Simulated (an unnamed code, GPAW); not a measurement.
**Optical spectrum of ZnH2S2 (model structure), level by level**

Aim: to see which settings the spectrum of ZnH2S2 (model structure) depends on. The cell was made here by substitution or stacking, whether or not such a phase is known. It was built so: All Mg replaced by Zn and O replaced by S in the C2/m structure of MgH2O2. The cell is first relaxed with the unnamed code.

Method: DFT, revPBE, plane-wave PAW (GPAW data sets), scalar-relativistic, RPA, optical limit, in GPAW 26.7.0.

## (1) The structure

It takes space group C2/m (No. 12, monoclinic). The conventional cell has a = 6.317 Å, b = 3.647 Å, c = 5.537 Å, α = 90.00°, β = 90.00°, γ = 90.00°. Nearest to Zn lie 6 S at 2.43 Å. S has 1 H at 1.11 Å and 3 Zn at 2.43 Å nearest. H has 1 S at 1.11 Å nearest. All Mg replaced by Zn and O replaced by S in the C2/m structure of MgH2O2. Farther neighbours and most contacts between anions are not listed.

## (2) Relaxation

Spectra hang on bond lengths, so the cell is first brought to its minimum.

This step: DFT, revPBE, plane-wave PAW, default files, scalar-relativistic, relaxation (unnamed code).

input.yaml

```yaml
crystal:
  lattice:
    - [3.15837862, -1.82349075, 0.0]
    - [3.15837862, 1.82349075, 0.0]
    - [0.0, 0.0, 5.53650716]
  atoms:
    - { symbol: Zn, position: [0.0, 0.0, 0.0] }
    - { symbol: S, position: [0.6667, 0.6667, 0.2187] }
    - { symbol: S, position: [0.3333, 0.3333, 0.7813] }
    - { symbol: H, position: [0.6384, 0.6384, 0.4161] }
    - { symbol: H, position: [0.3616, 0.3616, 0.5839] }
kpoints:
  mp_grid: { grid: [7, 7, 4] }
scf:
  occupations: { method: fermi_dirac, width: 0.05 }
hamiltonian:
  xc: revpbe
output:
  forces: true
  stress: true
relax:
  f_tol: 0.02
  max_steps: 50
  cell: {}
```

Started as:

```sh
$ dft run input.yaml --threads 1 --pin off --max-ram 4096MiB --backend cpu --events-out ev --progress --plain --runs-dir out
```

Numbers of over 12 decimals in the logs are rounded to 6 here.

Log:

```text
Engine: dft, x86_64-unknown-linux-gnu
Pseudopotentials: kind: paw
Pseudopotential: Zn, paw, valence charge 12, recommended cutoff 420 eV (normal), Zn.paw
Pseudopotential: S, paw, valence charge 6, recommended cutoff 420 eV (normal), S.paw
Pseudopotential: H, paw, valence charge 1, recommended cutoff 420 eV (normal), H.paw
Functional definition: revPBE
  parameter kappa = 1.245
[...]
cell:  # Å, volume = 106.1143 Å³
    - [3.538065, -1.918632, -0.047743]
    - [3.538065, 1.918632, -0.047743]
    - [-0.083692, 0, 7.817159]
  atoms:
    - { symbol: Zn, position: [1.3044567327538802e-19, 1.3044567327538802e-19, -1.879947149903266e-19] }
    - { symbol: S, position: [0.665140, 0.665140, 0.154475] }
    - { symbol: S, position: [0.334860, 0.334860, 0.845525] }
    - { symbol: H, position: [0.646994, 0.646994, 0.326571] }
    - { symbol: H, position: [0.353006, 0.353006, 0.673429] }
[key lines of the parts left out:]
SCF converged after 10 iterations
Free energy (F): -5165.242190 eV
Fermi energy:    2.611612 eV
P = ⅓ Tr σ = 0.0110 GPa (0.110 kbar)
```

Elapsed: 4.3 min, on 1 thread of Intel Xeon Platinum 8259CL at 2.50GHz (Skylake/Cascade Lake), shared host; peak memory 0.49 GiB.

The steps of the relaxation (22 of 33):

```
step  energy less that of the first step (eV)  largest force component (eV/Å)  pressure (GPa)  volume (Å³)
   1                                   0.0000                         11.5588           33.36        63.77
   3                                  -2.7880                          0.2003            1.98        78.04
   4                                  -2.8292                          0.1330            1.51        80.45
   6                                  -2.8615                          0.0393           -0.12        86.71
   7                                  -2.8619                          0.0088           -0.01        86.77
  9*                                  -2.8963                          0.0139            0.34        86.87
  10                                  -2.9035                          0.0234            0.22        89.50
  12                                  -2.9110                          0.1503           -0.15        95.08
  13                                  -2.9108                          0.1046            0.23        98.46
  15                                  -2.9117                          0.0209            0.01        98.31
  16                                  -2.9118                          0.0015            0.00        98.20
  18                                  -2.9207                          0.0060            0.03        98.50
  19                                  -2.9209                          0.0605            0.14       101.63
  21                                  -2.9201                          0.0581            0.12       105.07
  22                                  -2.9200                          0.0396            0.00       105.82
  24                                  -2.9200                          0.0081           -0.03       106.21
  25                                  -2.9196                          0.0119            0.02       107.23
  27                                  -2.9200                          0.0039           -0.01       106.71
  28                                  -2.9203                          0.0111            0.07       106.07
  30                                  -2.9206                          0.0284            0.08       105.75
  31                                  -2.9206                          0.0147            0.06       105.98
 33*                                  -2.9247                          0.0076            0.01       106.11
```

Relaxation steps marked * repeat the geometry before them on a plane-wave basis chosen anew for their cell, so energy and pressure can jump there. Other such steps can lie between the rows shown. Relaxation steps 23, 28 were tried and not accepted.

Forces are held to the 4 operations that the run works with; a distortion that breaks them can't arise in this run.

```
     cell as run  before  after   change
           a (Å)   3.647  4.025  +10.4 %
           b (Å)   3.647  4.025  +10.4 %
           c (Å)   5.537  7.818  +41.2 %
           α (°)   90.00  91.22   +1.4 %
           β (°)   90.00  91.22   +1.4 %
           γ (°)   60.00  56.94   -5.1 %
volume (Å³/atom)   12.75  21.22  +66.4 %
```

The atoms that moved most (Å, as changes of fractional coordinates times the final cell):

```
atom      dx     dy      dz  length
  H4   0.068  0.000  -0.701   0.704
  H5  -0.068  0.000   0.701   0.704
  S2  -0.006  0.000  -0.502   0.502
  S3   0.006  0.000   0.502   0.502
```

The relaxed structure:

```
Zn S H
1.0
     3.53807   -1.91863   -0.04774
     3.53807    1.91863   -0.04774
    -0.08369    0.00000    7.81716
Zn S H
1 2 2
Direct
  0.00000 0.00000 0.00000
  0.66514 0.66514 0.15448
  0.33486 0.33486 0.84552
  0.64699 0.64699 0.32657
  0.35301 0.35301 0.67343
```

The relaxation ends with a largest force component of 0.0076 eV/Å and a pressure of 0.01 GPa.

## (3) Ground state

First the ground state: is it a metal or has it a gap?

This step: DFT, revPBE, plane-wave PAW (GPAW data sets), scalar-relativistic, ground state (GPAW 26.7.0).

gs.py

```python
from ase import Atoms
from ase.dft.bandgap import bandgap
from gpaw import GPAW, PW, FermiDirac

atoms = Atoms(['Zn', 'S', 'S', 'H', 'H'],
              cell=[[3.538065321500, -1.918632008500, -0.047743479500],
                    [3.538065321500, 1.918632008500, -0.047743479500],
                    [-0.083692345900, 0.000000000000, 7.817159422700]],
              scaled_positions=[[0.000000000000, 0.000000000000, 1.000000000000],
                                [0.665139712500, 0.665139712500, 0.154475001200],
                                [0.334860287500, 0.334860287500, 0.845524998800],
                                [0.646993678800, 0.646993678800, 0.326571425200],
                                [0.353006321200, 0.353006321200, 0.673428574800]],
              pbc=[True, True, True])
atoms.calc = GPAW(mode=PW(500), xc='revPBE', kpts={'size': (7, 7, 3), 'gamma': True},
                  occupations=FermiDirac(0.05), maxiter=150, txt='gs.txt')
print('energy (eV)', atoms.get_potential_energy())
print('Fermi level (eV)', atoms.calc.get_fermi_level())
print('valence electrons', atoms.calc.get_number_of_electrons())
print('gap (eV)', bandgap(atoms.calc, output=None)[0])
print('direct gap (eV)', bandgap(atoms.calc, direct=True, output=None)[0])
atoms.calc.write('gs.gpw')
```

Started as:

```sh
$ OMP_NUM_THREADS=1 python gs.py
```

Log:

```text
__  _  _
 | _ |_)|_||  |
 |__||  | ||/\| - 26.7.0

Versions:
  Python: 3.12.14
  ASE:    3.29.0
  Numpy:  2.5.5
  Scipy:  1.18.1
  Libxc:  7.0.0

Input parameters:
  mode=PW(ecut=500.0),
  kpts=MonkhorstPack(size=(7, 7, 3), gamma=True),
  maxiter=150,
  occupations=Occupations(name='fermi-dirac', width=0.05, fixmagmom=False),
  xc=XC(name='revPBE')

Diagonalizing LCAO Hamiltonian
Converting LCAO to pw mode

       Zn

[...]
|         17 |         7.638 |     0.000 |
|         18 |         7.939 |     0.000 |

Gap: 2.146 eV
Transition (v -> c):
  (s=0, k=42, n=12, [0.43, 0.43, 0.00]) -> (s=0, k=0, n=13, [0.00, 0.00, 0.00])
Direct/indirect transitions are different
Direct gap: 2.489 eV
Transition at: (s=0, k=0, n=12, [0.00, 0.00, 0.00])

--- standard output ---
energy (eV) -16.444316
Fermi level (eV) 1.654164
valence electrons 26.0
gap (eV) 2.145931
direct gap (eV) 2.488702
[key lines of the parts left out:]
Converged in 11 steps
Free energy:     -16.444316
dipole moment: (-13.293720, 0.000000, 14.691497)  # |e|*Ang
```

Numbers from this step:

- energy: -16.44 eV
- Fermi energy: 1.654 eV
- gap on the k-mesh: 2.146 eV
- direct gap on the mesh: 2.489 eV
- electrons: 26

There is a gap, 2.15 eV on this mesh (points off the mesh can give less), so no carriers' term is needed.

## (4) Bands for the response

The response needs many more empty bands than the density does.

This step: DFT, revPBE, plane-wave PAW (GPAW data sets), scalar-relativistic, bands at fixed density (GPAW 26.7.0).

nscf.py

```python
from ase.dft.bandgap import bandgap
from gpaw import GPAW, FermiDirac

calc = GPAW('gs.gpw').fixed_density(kpts={'size': (8, 8, 4), 'gamma': True}, nbands=55, convergence={'bands': 49},
                                    occupations=FermiDirac(0.001), txt='nscf.txt')
print('gap (eV)', bandgap(calc, output=None)[0])
print('direct gap (eV)', bandgap(calc, direct=True, output=None)[0])
print('top band over the Fermi level (eV)', min(calc.get_eigenvalues(kpt=k)[48] for k in range(len(calc.get_ibz_k_points()))) - calc.get_fermi_level())
calc.write('full.gpw', mode='all')
```

Started as:

```sh
$ OMP_NUM_THREADS=1 python nscf.py
```

Log:

```text
Diagonalizing LCAO Hamiltonian
Converting LCAO to pw mode
convergence criteria:
- Maximum integral of absolute [eigenst]ate change: 4e-08 eV^2 / valence electron
maximum number of iterations: 150

SCF iterations
|iter     |      energy | eigst |  dens |
|iter:   1||             | +3.93 |       |
|iter:   2||             | +2.62 |       |
|iter:   3||             | +2.04 |       |
[...]
|iter:  14||             | -6.75 |       |
|iter:  15||             | -7.37 |       |
|iter:  16||             | -7.77c|       |
SCF steps: 16
  __  _  _
 | _ |_)|_||  |
 |__||  | ||/\| - 26.7.0

Versions:
  Python: 3.12.14
  ASE:    3.29.0
  Numpy:  2.5.5
  Scipy:  1.18.1
  Libxc:  7.0.0

Input parameters:
  mode=PW(ecut=500.0),
  convergence={'bands': 49},
  gpts=array([21, 21, 42]),
  kpts=MonkhorstPack(size=(8, 8, 4), gamma=True),
  maxiter=150,
  nbands=55,
  occupations=Occupations(name='fermi-dirac', width=0.001, fixmagmom=False),
  parallel={},
  xc=XC(name='revPBE')

--- standard output ---
gap (eV) 2.145727
direct gap (eV) 2.488702
top band over the Fermi level (eV) 23.451528
```

## (5) Dielectric function, RPA

Local fields let the induced charge screen the field inside the cell, which as a rule lowers ε, most along directions where the density is uneven.

This step: DFT, revPBE, plane-wave PAW (GPAW data sets), scalar-relativistic, RPA, optical limit (GPAW 26.7.0).

df.py

```python
from gpaw.response.df import DielectricFunction

df = DielectricFunction('full.gpw', frequencies={'type': 'nonlinear', 'domega0': 0.03, 'omega2': 8},
                        ecut=30,
                        eta=0.05,
                        nbands=49,
                        txt='df.txt')
for direction in ['x', 'y', 'z']:
    df.get_dielectric_function(xc='RPA', direction=direction, filename=f'df_{direction}.csv')
```

Started as:

```sh
$ OMP_NUM_THREADS=1 python df.py
```

Log:

```text
Using integrator: PointIntegrator
NonLinearFrequencyDescriptor(from 0.000 to 40.239 eV, 436 points)
Nonperiodic BCs:  [False False False]
Using integrator: PointIntegrator
NonLinearFrequencyDescriptor(from 0.000 to 40.239 eV, 436 points)
Nonperiodic BCs:  [False False False]

Calculating chi0 body with:
    Ground state adapter containing:
    Number of spins: 1
    Number of kpoints: 256
    Number of irreducible kpoints: 78
    Number of completely occupied states: 13
    Number of partially occupied states: 13

    Linear response parametrization:
    q_c: [0.0, 0.0, 0.0]
[...]
Calculating chi0 optical extensions with:
    Ground state adapter containing:
    Number of spins: 1
    Number of kpoints: 256
    Number of irreducible kpoints: 78
    Number of completely occupied states: 13
    Number of partially occupied states: 13

    Linear response parametrization:
    Number of frequency points: 436
    Planewave cutoff: 30.0
    Number of bands: 49
    Number of planewaves: 37
    Broadening (eta): 0.05
Integrating chi0 head and wings.

Symmetries of q_c:
    Direct symmetries (Uq -> q): 4
    Indirect symmetries (TUq -> q): 0
In total 4 allowed symmetries.

78 groups of equivalent kpoints. 69.53125% reduction.

Integral kind: spectral function wings
```

Read-outs, printed or worked out from the files:

* electronic dielectric constant ε∞, mean over x, y and z (by symmetry where fewer were run): 3.269
* centre of weight of the strongest loss peak in the window: 15.78 eV

The Im ε has structure finer than the step of the table below, so its rows give means over 0.5 eV, whole bins alone (the curve runs from 0 to 23.4 eV). Peaks (eV: height): E ∥ x 3.26: 2.15, 4.38: 4.24, 5.32: 9.15, 7.38: 4.72; E ∥ y 3.10: 2.25, 4.02: 3.61, 4.38: 4.52, 5.12: 9.14, 6.02: 3.95, 6.49: 4.97, 7.32: 3.88; E ∥ z 5.51: 0.822, 6.60: 1.47, 7.44: 1.70, 8.39: 2.36, 10.59: 2.36, 12.02: 2.99, 12.92: 2.79.

Sum at mesh points, not converged in k; values under the direct gap are tails of Lorentzian lines. Table of Im ε by photon energy; means over each step:

```
photon energy (eV)    E ∥ x    E ∥ y    E ∥ z
               0.5  0.00484  0.00498   8.2e-4
               1.0   0.0106   0.0109  0.00169
               1.5   0.0191   0.0197  0.00268
               2.0   0.0362   0.0374  0.00393
               2.5    0.188    0.223  0.00591
               3.0     1.35     1.24   0.0122
               3.5     1.40     1.30   0.0429
               4.0     2.12     2.67   0.0980
               4.5     3.40     3.09    0.271
               5.0     4.00     5.47    0.329
               5.5     6.32     5.02    0.601
               6.0     2.64     3.06    0.534
               6.5     2.88     3.78     1.11
               7.0     3.27     2.64     1.10
               7.5     3.41     3.00     1.49
               8.0     2.34     2.61     1.54
               8.5     1.92     2.20     2.11
               9.0     2.19     2.33     2.03
               9.5     1.69     1.78     1.68
              10.0     1.70     1.99     1.74
              10.5     1.60     1.64     2.17
              11.0     1.53     1.49     2.04
              11.5     1.12    0.973     2.10
              12.0     1.01    0.946     2.62
              12.5     1.07     1.23     2.53
              13.0     1.10    0.953     2.63
              13.5     1.19     1.11     2.20
              14.0    0.970     1.07     1.85
              14.5    0.697    0.751     1.58
              15.0    0.611    0.592     1.48
              15.5    0.561    0.557     1.34
              16.0    0.464    0.468    0.905
              16.5    0.483    0.401    0.776
              17.0    0.535    0.491    0.593
              17.5    0.487    0.461    0.565
              18.0    0.463    0.454    0.574
              18.5    0.417    0.425    0.535
              19.0    0.409    0.386    0.555
              19.5    0.370    0.415    0.517
              20.0    0.367    0.350    0.442
              20.5    0.376    0.333    0.423
              21.0    0.329    0.306    0.385
              21.5    0.288    0.281    0.377
              22.0    0.293    0.288    0.317
              22.5    0.287    0.272    0.273
              23.0    0.275    0.250    0.251
```

## (6) Tetrahedron sum

Tetrahedron integration interpolates energies linearly between mesh points.

df.py: that of step 5 with these lines changed.

```diff
@@ -6,4 +6,5 @@
                         nbands=49,
+                        integrationmode='tetrahedron integration',
                         txt='df.txt')
-for direction in ['x', 'y', 'z']:
+for direction in ['x']:
     df.get_dielectric_function(xc='RPA', direction=direction, filename=f'df_{direction}.csv')
```

Started as:

```sh
$ OMP_NUM_THREADS=1 python df.py
```

Log:

```text
Using integrator: TetrahedronIntegrator

--- standard output ---
[traceback left out]
ValueError: The ground state k-point grid does not include all vertices of the IBZ. Please use optimal_monkhorst_pack_grid(..., contains_ibz_vertices=True) from gpaw.bztools to generate your k-point grid.
```

The run ended with an error.

The program's message: “ValueError: The ground state k-point grid does not include all vertices of the IBZ. Please use optimal_monkhorst_pack_grid(..., contains_ibz_vertices=True) from gpaw.bztools to generate your k-point g …”

(Part 1 of 2 ends here.)

[Machine, clock and banner lines and Python warnings are left out of the logs.]

[Logs are printed without paths, hosts, clocks, repeated set-up lines and the standing remarks that a program may print on its own settings, such as how far it seeks lower states.]

[Hosts, paths, dates, database ids (printed as entryN), source tags and the programs' standing remarks are cut or masked in the printed files.]
